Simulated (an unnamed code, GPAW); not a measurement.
**Accuracy in the optics of NiSe2 (model structure)**

Aim: to see which settings the spectrum of NiSe2 (model structure) depends on. The cell was made here by substitution or stacking, whether or not such a phase is known. The cell is first relaxed with the unnamed code.

Main program and level: GPAW 26.7.0; DFT, PBE, plane-wave PAW (GPAW data sets), scalar-relativistic, RPA, optical limit.

## 1. Starting point

The cell holds 3 atoms: 2 Se and 1 Ni. Cell: a = 3.617 Å, b = 3.617 Å, c = 28.717 Å, α = 90.0°, β = 90.0°, γ = 120.0°. All Pt replaced by Ni in a single layer of PtSe2. Vacuum lies along c. The height across the vacuum is the one that the program set for its solve, not the one typed.

## 2. Relaxation

The structure was built or cut out here, so it is relaxed before any spectrum is computed.

This step: DFT, PBE, plane-wave PAW, default files, scalar-relativistic, relaxation (unnamed code).

Contents of input.yaml:

```yaml
crystal:
  lattice:
    - [3.6170340371, 0.0, 0.0]
    - [-1.8085170186, 3.1324433625, 0.0]
    - [0.0, 0.0, 18.531]
  atoms:
    - { symbol: Se, position: [0.0, 0.0, 0.56632942] }
    - { symbol: Se, position: [0.6666666667, 0.3333333333, 0.43367058] }
    - { symbol: Ni, position: [0.3333333333, 0.6666666667, 0.5], spin: 1.0 }
  periodic: [true, true, false]
magnetization:
  spin_polarized: true
kpoints:
  mp_grid: { grid: [7, 7, 1] }
scf:
  occupations: { method: fermi_dirac, width: 0.05 }
hamiltonian:
  xc: pbe
output:
  forces: true
  stress: true
relax:
  f_tol: 0.02
  max_steps: 50
  cell: {}
```

Launch:

```bash
> dft run input.yaml --threads 1 --pin off --max-ram 4096MiB --backend cpu --events-out ev --progress --plain --runs-dir out
```

Numbers of over 12 decimals in the logs are rounded to 6 here.

What it wrote:

```text
[...]
cell:  # Å, volume = 311.4545 Å³
    - [3.538877, 2.8243750280565195e-11, 0]
    - [-1.769439, 3.064757, 0]
    - [0, 0, 28.71660192808]
  atoms:
    - { symbol: Se, position: [-1.8949519192258262e-19, -1.8949519192258373e-19, 0.365828] }
    - { symbol: Se, position: [0.666667, 0.333333, 0.279478] }
    - { symbol: Ni, position: [0.333333, 0.666667, 0.322653] }
[key lines of the parts left out:]
SCF converged after 11 iterations
Magnetization: 0.0000 μB (25.0000 up, 25.0000 down)
Free energy (F): -16778.615971 eV
Fermi energy:    -4.910658 eV
P = ½ c Tr σ = 0.0016 N/m
```

It took 68 s on 1 thread of Intel Xeon Platinum 8259CL at 2.50GHz (Skylake/Cascade Lake), shared host; peak memory 0.67 GiB.

With the open boundary the program solves in a cell lengthened to 28.7 Å along the normal; volumes below are of that cell.

Step by step:

```
step  energy less that of the first step (eV)  largest force component (eV/Å)  volume (Å³)
   1                                   0.0000                          0.2450       325.36
   2                                  -0.0291                          0.0702       316.92
   3                                  -0.0339                          0.0186       310.63
   4                                  -0.0340                          0.0236       311.57
   5                                  -0.0340                          0.0000       311.45
  6*                                  -0.0337                          0.0001       311.45
```

Relaxation steps marked * repeat the geometry before them on a plane-wave basis chosen anew for their cell, so energy and pressure can jump there.

The run keeps the 12 symmetry operations that it works with, so distortions that break them were not tested.

| cell as run | before | after | change |
| --- | --- | --- | --- |
| a (Å) | 3.617 | 3.539 | -2.2 % |
| b (Å) | 3.617 | 3.539 | -2.2 % |

The atoms that moved most (Å, along periodic axes as changes of fractional coordinates times the final cell, across vacuum about the mean position):

```
atom     dx     dy      dz  length
 Se1  0.000  0.000   0.011   0.011
 Se2  0.000  0.000  -0.011   0.011
```

Final coordinates:

```cif
data_structure
_symmetry_space_group_name_H-M 'P 1'
_symmetry_Int_Tables_number 1
_cell_length_a 3.5389
_cell_length_b 3.5389
_cell_length_c 28.7166
_cell_angle_alpha 90.000
_cell_angle_beta 90.000
_cell_angle_gamma 120.000
_cell_volume 311.45
loop_
_atom_site_label
_atom_site_type_symbol
_atom_site_fract_x
_atom_site_fract_y
_atom_site_fract_z
_atom_site_occupancy
Se1 Se 0.00000 0.00000 0.36583 1
Se2 Se 0.66667 0.33333 0.27948 1
Ni3 Ni 0.33333 0.66667 0.32265 1
```

The relaxation ends with a largest force component of 1.0e-4 eV/Å. The starting moments have collapsed: the run ends non-magnetic.

## 3. Ground state

First the ground state: is it a metal or has it a gap?

This step: DFT, PBE, plane-wave PAW (GPAW data sets), scalar-relativistic, ground state (GPAW 26.7.0).

The cell differs from the one that the last finished run ended in (c 28.717 → 18.531 Å).

Contents of gs.py:

```python
from ase import Atoms
from ase.dft.bandgap import bandgap
from gpaw import GPAW, PW, FermiDirac

atoms = Atoms(['Se', 'Se', 'Ni'],
              cell=[[3.538877024558, 0.000000000000, 0.000000000000],
                    [-1.769438512279, 3.064757404136, 0.000000000000],
                    [0.000000000000, 0.000000000000, 18.531000000000]],
              scaled_positions=[[1.000000000000, 1.000000000000, 0.566906455200],
                                [0.666666666667, 0.333333333333, 0.433093544800],
                                [0.333333333333, 0.666666666667, 0.500000000000]],
              pbc=[True, True, False])
atoms.set_initial_magnetic_moments([0.0, 0.0, 1.0])
atoms.calc = GPAW(mode=PW(500), xc='PBE', kpts={'size': (7, 7, 1), 'gamma': True},
                  occupations=FermiDirac(0.05), maxiter=150, txt='gs.txt')
print('energy (eV)', atoms.get_potential_energy())
print('Fermi level (eV)', atoms.calc.get_fermi_level())
print('valence electrons', atoms.calc.get_number_of_electrons())
print('gap (eV)', bandgap(atoms.calc, output=None)[0])
print('direct gap (eV)', bandgap(atoms.calc, direct=True, output=None)[0])
print('moments', atoms.get_magnetic_moments().round(3).tolist())
atoms.calc.write('gs.gpw')
```

Launch:

```bash
> OMP_NUM_THREADS=1 python gs.py
```

What it wrote:

```text
__  _  _
 | _ |_)|_||  |
 |__||  | ||/\| - 26.7.0

Versions:
  Python: 3.12.14
  ASE:    3.29.0
  Numpy:  2.5.5
  Scipy:  1.18.1
  Libxc:  7.0.0

Input parameters:
  mode=PW(ecut=500.0),
  kpts=MonkhorstPack(size=(7, 7, 1), gamma=True),
  maxiter=150,
  occupations=Occupations(name='fermi-dirac', width=0.05, fixmagmom=False),
  xc=XC(name='PBE')

Diagonalizing LCAO Hamiltonian
Converting LCAO to pw mode

[...]
|         19 |         3.715 |     0.000 |         3.715 |     0.000 |

Gap: 0.365 eV
Transition (v -> c):
  (s=0, k=0, n=13, [0.00, 0.00, 0.00]) -> (s=0, k=6, n=14, [0.43, 0.29, 0.00])
Direct/indirect transitions are different
Direct gap: 0.999 eV
Transition at: (s=0, k=1, n=13, [0.14, 0.00, 0.00])
vacuum-level: 3.350  # V

--- standard output ---
energy (eV) -14.994019
Fermi level (eV) -1.562132
valence electrons 28.0
gap (eV) 0.365063
direct gap (eV) 0.998883
moments [-0.0, -0.0, 0.0]
[key lines of the parts left out:]
Converged in 17 steps
Free energy:     -14.995007
dipole moment: (20.349107, -11.748531, 0.000141)  # |e|*Ang
```

Numbers from this step:

- energy: -14.99 eV
- Fermi energy: -1.562 eV
- gap on the k-mesh: 0.3651 eV
- direct gap on the mesh: 0.9989 eV
- electrons: 28

There is a gap, 0.37 eV on this mesh (points off the mesh can give less), so no carriers' term is needed.

## 4. Bands for the response

At the fixed density, many empty bands are solved on the mesh of the response, since the spectrum sums over them.

This step: DFT, PBE, plane-wave PAW (GPAW data sets), scalar-relativistic, bands at fixed density (GPAW 26.7.0).

Contents of nscf.py:

```python
from ase.dft.bandgap import bandgap
from gpaw import GPAW, FermiDirac

calc = GPAW('gs.gpw').fixed_density(kpts={'size': (18, 18, 1), 'gamma': True}, nbands=55, convergence={'bands': 49},
                                    occupations=FermiDirac(0.001), txt='nscf.txt')
print('gap (eV)', bandgap(calc, output=None)[0])
print('direct gap (eV)', bandgap(calc, direct=True, output=None)[0])
print('top band over the Fermi level (eV)', min(calc.get_eigenvalues(kpt=k)[48] for k in range(len(calc.get_ibz_k_points()))) - calc.get_fermi_level())
calc.write('full.gpw', mode='all')
```

Launch:

```bash
> OMP_NUM_THREADS=1 python nscf.py
```

What it wrote:

```text
Diagonalizing LCAO Hamiltonian
Converting LCAO to pw mode
convergence criteria:
- Maximum integral of absolute [eigenst]ate change: 4e-08 eV^2 / valence electron
maximum number of iterations: 150

SCF iterations
|iter     |      energy | eigst |  dens |  magmom |
|iter:   1||             | +3.53 |       |  +0.0000|
|iter:   2||             | +2.28 |       |  +0.0000|
|iter:   3||             | +1.57 |       |  +0.0000|
[...]
|iter:  14||             | -6.75 |       |  +0.0000|
|iter:  15||             | -7.23 |       |  +0.0000|
|iter:  16||             | -7.53c|       |  +0.0000|
SCF steps: 16
  __  _  _
 | _ |_)|_||  |
 |__||  | ||/\| - 26.7.0

Versions:
  Python: 3.12.14
  ASE:    3.29.0
  Numpy:  2.5.5
  Scipy:  1.18.1
  Libxc:  7.0.0

Input parameters:
  mode=PW(ecut=500.0),
  convergence={'bands': 49},
  gpts=array([20, 20, 96]),
  kpts=MonkhorstPack(size=(18, 18, 1), gamma=True),
  maxiter=150,
  nbands=55,
  occupations=Occupations(name='fermi-dirac', width=0.001, fixmagmom=False),
  parallel={},
  xc=XC(name='PBE')

--- standard output ---
gap (eV) 0.223269
direct gap (eV) 0.707960
top band over the Fermi level (eV) 18.115279
```

This step gave:

- gap on the k-mesh: 0.2233 eV
- direct gap on the mesh: 0.7080 eV

## 5. Dielectric function, RPA

Transitions between filled and empty bands, summed over the zone, give the optical response, so mesh, band count and broadening shape it.

The induced potential is part of this response.

This step: DFT, PBE, plane-wave PAW (GPAW data sets), scalar-relativistic, RPA, optical limit (GPAW 26.7.0).

Contents of df.py:

```python
from gpaw.response.df import DielectricFunction

df = DielectricFunction('full.gpw', frequencies={'type': 'nonlinear', 'domega0': 0.03, 'omega2': 8},
                        ecut=30,
                        eta=0.2,
                        nbands=49,
                        truncation='2D',
                        txt='df.txt')
for direction in ['x', 'z']:
    df.get_polarizability(xc='RPA', direction=direction, filename=f'df_{direction}.csv')
```

Launch:

```bash
> OMP_NUM_THREADS=1 python df.py
```

What it wrote:

```text
Using integrator: PointIntegrator
NonLinearFrequencyDescriptor(from 0.000 to 85.358 eV, 526 points)
Nonperiodic BCs:  [False False  True]
Using integrator: PointIntegrator
NonLinearFrequencyDescriptor(from 0.000 to 85.358 eV, 526 points)
Nonperiodic BCs:  [False False  True]

Calculating chi0 body with:
    Ground state adapter containing:
    Number of spins: 2
    Number of kpoints: 324
    Number of irreducible kpoints: 37
    Number of completely occupied states: 14
    Number of partially occupied states: 14

    Linear response parametrization:
    q_c: [0.0, 0.0, 0.0]
[...]
Calculating chi0 optical extensions with:
    Ground state adapter containing:
    Number of spins: 2
    Number of kpoints: 324
    Number of irreducible kpoints: 37
    Number of completely occupied states: 14
    Number of partially occupied states: 14

    Linear response parametrization:
    Number of frequency points: 526
    Planewave cutoff: 30.0
    Number of bands: 49
    Number of planewaves: 83
    Broadening (eta): 0.2
Integrating chi0 head and wings.

Symmetries of q_c:
    Direct symmetries (Uq -> q): 6
    Indirect symmetries (TUq -> q): 6
In total 12 allowed symmetries.

37 groups of equivalent kpoints. 88.580247% reduction.

Integral kind: spectral function wings
```

This step gave:

- static polarisability along x: 15.99 Å

Sum at mesh points, not converged in k; values under the direct gap are tails of Lorentzian lines. Table of absorbance of the free sheet, E ∥ x by photon energy; read off at these points:

```
photon energy (eV)  absorbance of the free sheet, E ∥ x (%)
              0.00                                        0
              0.50                                     1.46
              1.00                                     10.1
              1.18                                     11.2
              1.50                                     9.95
              2.00                                     7.91
              2.50                                     7.56
              2.90                                     8.68
              3.00                                     8.53
              3.50                                     7.23
              4.00                                     4.88
              4.50                                     4.35
              5.00                                     5.12
              5.50                                     4.77
              6.00                                     5.21
              6.50                                     7.68
              7.00                                     9.05
              7.32                                     9.17
              7.50                                     8.98
              8.00                                     7.40
              8.50                                     6.72
              9.00                                     6.91
              9.50                                     7.37
             10.00                                     8.10
             10.50                                     8.26
             11.00                                     8.30
             11.50                                     8.58
             11.63                                     8.82
             12.00                                     7.70
             12.50                                     6.22
             13.00                                     5.17
             13.50                                     4.94
             14.00                                     4.88
             14.50                                     4.99
             15.00                                     5.15
             15.50                                     5.09
             16.00                                     5.16
             16.50                                     4.98
             17.00                                     4.34
             17.50                                     3.76
             18.00                                     3.55
```

The most distinct maxima of the absorbance of the free sheet, E ∥ x lie at 1.18, 7.32 and 11.63 eV, the highest at 1.18 eV. 

## 6. Broadening, 0.3 eV

The broadening is typed; it stands in for lifetimes and for the finite mesh, and it sets peak heights.

Edit df.py of step 5 so:

```diff
@@ -4,3 +4,3 @@
                         ecut=30,
-                        eta=0.2,
+                        eta=0.3,
                         nbands=49,
@@ -8,3 +8,3 @@
                         txt='df.txt')
-for direction in ['x', 'z']:
+for direction in ['x']:
     df.get_polarizability(xc='RPA', direction=direction, filename=f'df_{direction}.csv')
```

Launch:

```bash
> OMP_NUM_THREADS=1 python df.py
```

What it wrote:

```text
Using integrator: PointIntegrator
NonLinearFrequencyDescriptor(from 0.000 to 85.358 eV, 526 points)
Nonperiodic BCs:  [False False  True]
Using integrator: PointIntegrator
NonLinearFrequencyDescriptor(from 0.000 to 85.358 eV, 526 points)
Nonperiodic BCs:  [False False  True]

Calculating chi0 body with:
    Ground state adapter containing:
    Number of spins: 2
    Number of kpoints: 324
    Number of irreducible kpoints: 37
    Number of completely occupied states: 14
    Number of partially occupied states: 14

    Linear response parametrization:
    q_c: [0.0, 0.0, 0.0]
[...]
Calculating chi0 optical extensions with:
    Ground state adapter containing:
    Number of spins: 2
    Number of kpoints: 324
    Number of irreducible kpoints: 37
    Number of completely occupied states: 14
    Number of partially occupied states: 14

    Linear response parametrization:
    Number of frequency points: 526
    Planewave cutoff: 30.0
    Number of bands: 49
    Number of planewaves: 83
    Broadening (eta): 0.3
Integrating chi0 head and wings.

Symmetries of q_c:
    Direct symmetries (Uq -> q): 6
    Indirect symmetries (TUq -> q): 6
In total 12 allowed symmetries.

37 groups of equivalent kpoints. 88.580247% reduction.

Integral kind: spectral function wings
```

Numbers from this step:

| Item | Value |
| --- | --- |
| static polarisability along x | 15.39 Å |

The runs together. Absorbance of the free sheet against photon energy; read off at these points:

```csv
photon energy (eV),base run (%),"broadening, 0.3 eV (%)"
0.00,0,0
0.50,1.46,1.63
1.00,10.1,8.48
1.18,11.2,9.64
1.25,10.9,9.73
1.50,9.95,9.37
2.00,7.91,7.96
2.50,7.56,7.66
2.90,8.68,8.23
3.00,8.53,8.17
3.50,7.23,7.13
4.00,4.88,5.31
4.50,4.35,4.65
5.00,5.12,5.10
5.50,4.77,5.01
6.00,5.21,5.50
6.50,7.68,7.36
7.00,9.05,8.62
7.32,9.17,8.78
7.50,8.98,8.67
8.00,7.40,7.47
8.50,6.72,6.88
9.00,6.91,6.96
9.50,7.37,7.35
10.00,8.10,7.99
10.50,8.26,8.17
11.00,8.30,8.20
11.50,8.58,8.36
11.63,8.82,8.41
12.00,7.70,7.61
12.50,6.22,6.32
13.00,5.17,5.37
13.50,4.94,5.04
14.00,4.88,4.95
14.50,4.99,5.02
15.00,5.15,5.13
15.50,5.09,5.10
16.00,5.16,5.11
16.50,4.98,4.91
17.00,4.34,4.35
17.50,3.76,3.85
18.00,3.55,3.59
```

The static polarisability goes from 16.0 to 15.4 Å.

## 7. Fewer bands

Transitions reach only as high as the empty bands summed, and the bands left out also lower the static response.

Edit df.py of step 6 so:

```diff
@@ -4,4 +4,4 @@
                         ecut=30,
-                        eta=0.3,
-                        nbands=49,
+                        eta=0.2,
+                        nbands=25,
                         truncation='2D',
```

Launch:

```bash
> OMP_NUM_THREADS=1 python df.py
```

What it wrote:

```text
Using integrator: PointIntegrator
NonLinearFrequencyDescriptor(from 0.000 to 75.033 eV, 513 points)
Nonperiodic BCs:  [False False  True]
Using integrator: PointIntegrator
NonLinearFrequencyDescriptor(from 0.000 to 75.033 eV, 513 points)
Nonperiodic BCs:  [False False  True]

Calculating chi0 body with:
    Ground state adapter containing:
    Number of spins: 2
    Number of kpoints: 324
    Number of irreducible kpoints: 37
    Number of completely occupied states: 14
    Number of partially occupied states: 14

    Linear response parametrization:
    q_c: [0.0, 0.0, 0.0]
[...]
Calculating chi0 optical extensions with:
    Ground state adapter containing:
    Number of spins: 2
    Number of kpoints: 324
    Number of irreducible kpoints: 37
    Number of completely occupied states: 14
    Number of partially occupied states: 14

    Linear response parametrization:
    Number of frequency points: 513
    Planewave cutoff: 30.0
    Number of bands: 25
    Number of planewaves: 83
    Broadening (eta): 0.2
Integrating chi0 head and wings.

Symmetries of q_c:
    Direct symmetries (Uq -> q): 6
    Indirect symmetries (TUq -> q): 6
In total 12 allowed symmetries.

37 groups of equivalent kpoints. 88.580247% reduction.

Integral kind: spectral function wings
```

Numbers from this step:

| Quantity | Value |
| --- | --- |
| static polarisability along x | 15.87 Å |

(Continued in part 2 of 2.)

[Machine, clock and banner lines and Python warnings are left out of the logs.]

[Logs are printed without paths, hosts, clocks, repeated set-up lines and the standing remarks that a program may print on its own settings, such as how far it seeks lower states.]

[Hosts, paths, dates, database ids (printed as entryN), source tags and the programs' standing remarks are cut or masked in the printed files.]
